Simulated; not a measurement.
# Rb_Sr in SrO (Fm-3m), charge +1, part 2 of 2

How does the lattice of SrO (Fm-3m) respond to Rb_Sr at charge +1, and which states lie at the filling edge? The model is a cell of 54 host atoms with 1 Sr taken out and 1 Rb put in.

Plane-wave PAW DFT, r2SCAN; relaxation and single points of a defect supercell at fixed charge in a uniform background.

So far: Starting point; Relaxation, r2SCAN.

### 3. Single point on the relaxed structure

Level of this step: plane-wave PAW DFT, r2SCAN; single point of a charged defect supercell on the structure relaxed with r2SCAN; PAW set soft_1.

Defect states can disperse in a cell of this size, so the energy is taken again at a 2×2×2 shifted mesh, on the relaxed structure. This run also reports how far each state near the gap is spread.

The sampling is now a 2×2×2 shifted mesh.

File qp1.point/input.yaml:

```yaml
crystal:
  checkpoint: "../qp1.relax_smeared.run"
  host: checkpoint
total_charge: 1
basis:
  ecutwfc: 500
  xc_grid: 2
hamiltonian:
  xc: r2scan
  pseudopotentials: { kind: paw, paw: { folder: soft_1 } }
kpoints:
  mp_grid: { grid: [2, 2, 2], shift: [0.5, 0.5, 0.5] }
scf:
  occupations: { method: fermi_dirac, width: 0.01 }
  max_iter: 60
output:
  forces: true
  eigenvalues: true
  charged_corrections:
    epsilon: 3.86
    static_epsilon: 21.43
    defect_position: [0.5, 0.5, 0.5]
  eigenstates: { localisation: true }
  populations: true
  band_densities: [{ bands: [v1, v1] }, { bands: [c1, c1] }]
  write_density: true
  write_potential: true
  volumetric_format: npy
checkpoint:
  read: "../qp1.relax_smeared.run"
  write: "../qp1.point.run"
  compress: false
  write_wavefunctions: false
  write_every: 100000
```

Command:

```bash
$ dft run input.yaml --threads 4 --pin off --max-ram 15073MiB --backend cpu --events-out ev --progress --plain --runs-dir out
```

Numbers of over 12 decimals in the logs are rounded to 6 here.

What it wrote:

```text
[...]
crystal.checkpoint: the structure is that of <dir>, a `relax` run, at its step 4: its result, under r2scan at a charge of 1 e; 54 atoms read, 0 with a starting moment; crystal.structure_sha256 for this input is
[...]
Crystal: 54 atoms, lattice volume = 927.516 Å³
Basis set: ecut = 500 eV, 23505 PW (Γ), exchange–correlation on 160×160×160 points (8 copies of the dense FFT grid, shifted against one another)
Bands: 269, of which v1, the nominal top of the filled ones, is band 215 counted from 1 (214 counted from 0)
Symmetry: 1 space group operations
[...]
k-points: 4 of 8 (time reversal used)
[...]
Stability of the state it starts from, as read at its close in the unpolarized treatment: not read negative (Ritz values of 1 − χ₀K, real part plus size of imaginary part, from 1.1 to 1.1, by its mixing steps under no symmetry)
[...]
SCF iter  17: F=-111155.997513 eV  HF=-111155.997513 eV  |F-HF|=1.90e-8  |Δ(HF+E_count)|=   6.71e-9  Δρ=1.54e-6  dr2=2.60e-8  dr2_τ=6.55e-10  ethr=2.33e-11  ⟨swp⟩=21.5  Hψ=8872  notcnv=0
SCF 1 converged in 17 iterations: F = -111155.997513 eV  dr2 = 2.60e-8
[...]
SCF converged after 17 iterations
Free energy (F): -111155.997513 eV
[...]
Internal energy: -111155.971287 eV  (E = F + TS)
E sigma→0 (E₀):  -111155.984400 eV
Entropy (-TS):   -0.026226 eV (-0.486 meV/atom)
Fermi energy:    7.286257 eV
[...]
--- Forces (eV/Å), atoms counted from 1 ---
  atom   1  Sr    -0.00647126    -0.00654968    -0.00630993
  atom   2  O      0.00023899     0.00148750     0.00002135
  [... 24 atoms left out ...]
  atom  27  Rb    -0.00017139    -0.00105993    -0.00015740
  [... 2 atoms left out ...]
  atom  30  O     -0.00047580     0.00031585     0.01576895
  [... 2 atoms left out ...]
  atom  33  Sr     0.01107294     0.00446978     0.00942803
  atom  34  O     -0.00032520     0.01591195     0.00105355
  [... 1 atom left out ...]
  atom  36  O     -0.01699778     0.00204950     0.00008856
  [... 6 atoms left out ...]
  atom  43  Sr    -0.01398936    -0.00141286     0.01400465
  [... 1 atom left out ...]
  atom  45  Sr     0.00398496     0.01008374     0.00971169
  atom  46  O      0.01717882    -0.00108285     0.00137808
  [... 1 atom left out ...]
  atom  48  O      0.00072762    -0.01667971    -0.00020046
  [... 3 atoms left out ...]
  atom  52  O     -0.00141462     0.00012068    -0.01700379
  [... 2 atoms left out ...]
  max |Σ_I F_I| component: 4.63e-3 eV/Å
--- Charged-cell corrections in eV (Makov–Payne, q = +1.000 e, ε = 3.860 of the electrons, 21.430 with the ions) ---
[...]
E_corr1          = +0.552417  (monopole, q²α_M/2εL)
  F Makov-Payne    = n/a  (the rows are of the electrons' constant alone; dft place-levels tells what screens the charge)
[...]
--- Band table (eV) ---
[...]
[... further k-points left out ...]
--- Löwdin populations: 54 sites ---
  site symbol       q [e]
     0     Sr      8.3265
     1      O      7.3029
  [... 24 atoms left out ...]
    26     Rb      8.2291
  [... 2 atoms left out ...]
    29      O      7.3043
  [... 2 atoms left out ...]
    32     Sr      8.3196
    33      O      7.3043
  [... 1 atom left out ...]
    35      O      7.3042
  [... 6 atoms left out ...]
    42     Sr      8.3197
  [... 1 atom left out ...]
    44     Sr      8.3196
    45      O      7.3043
  [... 1 atom left out ...]
    47      O      7.3042
  [... 3 atoms left out ...]
    51      O      7.3043
  [... 2 atoms left out ...]
  spilling = 0.017210 (of n_electrons = 430.000000)
--- Band densities, each state counted as filled ---
  window                                       electrons  max residual (eV)  cut levels
  bands: [v1, v1]                               2.000000             2.3e-8           1
  bands: [c1, c1]                               2.000000             2.3e-8           1
```

It took 3.1 min on 4 threads of Arm Neoverse V1, shared host; peak memory 5.7 GiB; 12 min of CPU time.

In the SCF lines HF is the Harris–Foulkes energy and dr2 the Hartree energy of the density residual, in eV; the loop may stop once dr2 is under the threshold and the program's other checks hold. Hψ counts applications of the Hamiltonian.

Under r2SCAN at a 2×2×2 shifted mesh the largest force component on this structure is 0.02 eV/Å.

From eigenstates.tsv, first k-point; energies on the run's zero. The participation number counts the atoms that a state is spread over, of 54; bands count from 0.

```
spin  band  energy (eV)  occupation  participation  largest share on  share
both   208        7.202        2.00           25.1                O8   0.06
both   209        7.206        2.00           26.2               O18   0.05
both   210        7.226        2.00           23.3                O6   0.05
both   211        7.255        1.92           15.8                O2   0.10
both   212        7.261        1.86           17.7               O34   0.11
both   213        7.261        1.86           17.7               O36   0.13
both   214        7.313        0.13           28.2               O30   0.06
both   215        7.313        0.13           28.2               O36   0.06
both   216       11.794        0.00           48.1               Sr1   0.03
both   217       11.858        0.00           48.9               Sr3   0.03
both   218       11.858        0.00           48.9              Sr39   0.03
```

Valence electrons by atom (Löwdin), nearest atoms first, with the excess over far atoms of the same element, which can also hold differences between inequivalent host sites (the log counts sites from 0):

```
atom  distance from the centre (Å)  electrons  excess
Rb27                          0.01      8.229       -
 O52                          2.75      7.304  -0.031
 O48                          2.76      7.304  -0.031
 O36                          2.76      7.304  -0.031
 O46                          2.76      7.304  -0.031
 O34                          2.76      7.304  -0.031
 O30                          2.76      7.304  -0.031
Sr45                          3.64      8.320  -0.005
```

Valence density in the ac plane at fractional y = 0.500, through the centre, with atoms of Sr and Rb within 0.45 Å of it. It is the smooth field of the valence electrons, not physical close to the nuclei.

Values in e/Å³, 13 rows by 16 columns, each cell a mean:
```
0.1 0.3 0.4 0.1 0.1 0.1 0.2 0.4 0.2 0.1 0.1 0.2 0.4 0.3 0.1 0.1
0.1 1.3 2.2 1.3 0.2 0.1 0.7 2.2 1.7 0.4 0.1 0.3 1.9 2.0 0.8 0.1
0.1 0.5 1.9 2.3 0.6 0.1 0.2 1.6 2.3 1.2 0.1 0.1 1.0 2.1 1.9 0.3
0.1 0.1 0.3 0.6 0.3 0.1 0.1 0.1 0.5 0.4 0.1 0.1 0.1 0.4 0.5 0.2
0.1 0.1 0.1 0.1 0.1 0.1 0.1 0.2 0.1 0.1 0.1 0.1 0.2 0.1 0.1 0.1
0.1 1.1 1.7 0.7 0.1 0.1 0.6 1.5 1.0 0.2 0.1 0.3 1.5 1.5 0.4 0.1
0.1 0.9 2.2 2.2 0.5 0.1 0.4 1.7 1.8 1.0 0.1 0.2 1.6 2.2 1.7 0.2
0.1 0.1 0.7 1.2 0.5 0.1 0.1 0.4 1.1 0.7 0.1 0.1 0.2 1.0 1.1 0.2
0.1 0.1 0.1 0.1 0.1 0.1 0.1 0.1 0.1 0.1 0.1 0.1 0.1 0.1 0.1 0.1
0.1 0.7 1.0 0.3 0.1 0.1 0.4 1.1 0.5 0.1 0.1 0.2 1.0 0.8 0.1 0.1
0.1 1.2 2.3 1.8 0.3 0.1 0.6 2.3 2.1 0.7 0.1 0.3 1.9 2.2 1.3 0.1
0.1 0.2 1.4 1.9 0.6 0.1 0.1 0.9 1.9 1.1 0.1 0.1 0.5 1.7 1.6 0.3
0.1 0.1 0.1 0.2 0.1 0.1 0.1 0.1 0.2 0.2 0.1 0.1 0.1 0.1 0.2 0.1
```
Columns run along a (10.9 Å), rows up along c (10.9 Å). Atoms in or near the plane, at fractional coordinates: Sr at (0.17, 0.17), Sr at (0.17, 0.50), Sr at (0.17, 0.83), Sr at (0.50, 0.17), Rb at (0.50, 0.50), Sr at (0.50, 0.83), Sr at (0.83, 0.17), Sr at (0.83, 0.50), Sr at (0.83, 0.83).

Electrostatic potential energy in the ac plane at fractional y = 0.500, through the centre, with atoms of Sr and Rb within 0.45 Å of it. With pseudopotentials it is smooth inside the atoms' cores, unlike the true potential.

Values in eV, 13 rows by 16 columns, each cell a mean:
```
   8    2    2    9   11   10    5    1    7   11   11    7    1    4   10   11
   7  -25  -98  -36    7    9   -5  -86  -64    2   10    3  -58  -90  -11    9
  10   -2  -82  -90   -4    9    5  -52 -110  -21    8    9  -22 -104  -54    4
  11   10    5   -3    3   10   11    7   -2    1    8   11    9    1   -2    6
   9    7    8   10   10   10    9    8   10   10   10    8    7    9   10   11
   7  -17  -55  -10    9   10   -1  -45  -22    8   10    3  -37  -43    2   10
   9  -13 -118  -94   -1   10    3  -78 -118  -13    9    6  -47 -134  -50    6
  11    9   -8  -25    0    9   11    2  -21   -5    9   11    5  -19  -17    5
  10   10    9    9    9   10   10    9   10   10   10   10    9    9    9   10
   7   -6  -16    4   11   10    0  -19   -3    9   10    4  -14  -10    8   11
   8  -24 -127  -69    3   10   -3 -102 -106   -7    9    4  -63 -128  -32    8
  10    5  -39  -59   -3   10    9  -18  -67  -17    8   10   -3  -58  -38    4
  11   11    9    6    7   10   11   10    7    6    9   11   10    8    6    8
```
Columns run along a (10.9 Å; values clipped at the 3rd and 97th percentile), rows up along c (10.9 Å). Atoms in or near the plane, at fractional coordinates: Sr at (0.17, 0.17), Sr at (0.17, 0.50), Sr at (0.17, 0.83), Sr at (0.50, 0.17), Rb at (0.50, 0.50), Sr at (0.50, 0.83), Sr at (0.83, 0.17), Sr at (0.83, 0.50), Sr at (0.83, 0.83).

From the caveats of place-levels on the r2SCAN run of this state at a 2×2×2 shifted mesh, each cut to its opening words:

- charge +1: it parts from the run at its places by a charge that spreads by about 3.5 Å along one vector (1.5 Å or more is wide), by its potential at epsilon 3.86, taken [...]
- charge +1: its alignment with the host at atomic sites is doubtful: the cell is too small to show whether the defect's potential has decayed: take a larger one

### 4. Outcome

| Quantity | Value |
| --- | --- |
| charge | +1 |
| total moment | none, the run has no spin polarisation |
| energy over the lowest state of this charge, uncorrected | 0.12 eV |
| energy gained in the first finished relaxation of this state as set up | 1.05 eV, from the randomly displaced start |
| largest displacement from the ideal sites | 0.18 Å |
| neighbours of Rb27 | O 2.76, O 2.76, O 2.76, O 2.76, O 2.76, O 2.76 Å |
| move of Rb27 off its site | 0.00 Å |
| states at the filling edge | filled in part |

What this shows: At charge +1 the cell relaxes by 1.05 eV from its start (a figure that depends in part on that start) in its first finished relaxation; after the last one (r2SCAN) atoms stand up to 0.18 Å from the ideal sites. place-levels (r2SCAN) holds charge +1 at 2 μB (lowest) and 0 μB (0.06 eV over the lowest), and puts (+1/0) at 0.00 eV (with band filling) above the valence top, with a gap of 3.80 eV. Another run of this charge, with another spin or start, lies 0.12 eV lower under r2SCAN at a 2×2×2 shifted mesh, a margin that sampling or further relaxation can turn. The energy fell by 1.053 eV from the randomly displaced start; against the sites as typed, O36 ends farthest off, by 0.18 Å, once the mean shift is taken out. Under r2SCAN at a 2×2×2 shifted mesh, some levels at the filling edge are filled in part, under a smearing of 0.01 eV. Fixed occupations did not converge here, and a width of 0.01 eV did. What this leaves open: r2SCAN makes the gap too small and tends to spread out bound carriers.

[Logs are printed without paths, hosts, clocks, repeated set-up lines and the standing remarks that a program may print on its own settings, such as how far it seeks lower states.]

[Hosts, paths, dates, database ids (printed as entryN), source tags and the programs' standing remarks are cut or masked in the printed files.]

[A defect's name tells the site on which it was built; relaxed atoms can leave that site.]

[For some hosts the program warned that the k-mesh of the response run may be too coarse for force constants and the static dielectric constant; such warnings are not shown here.]
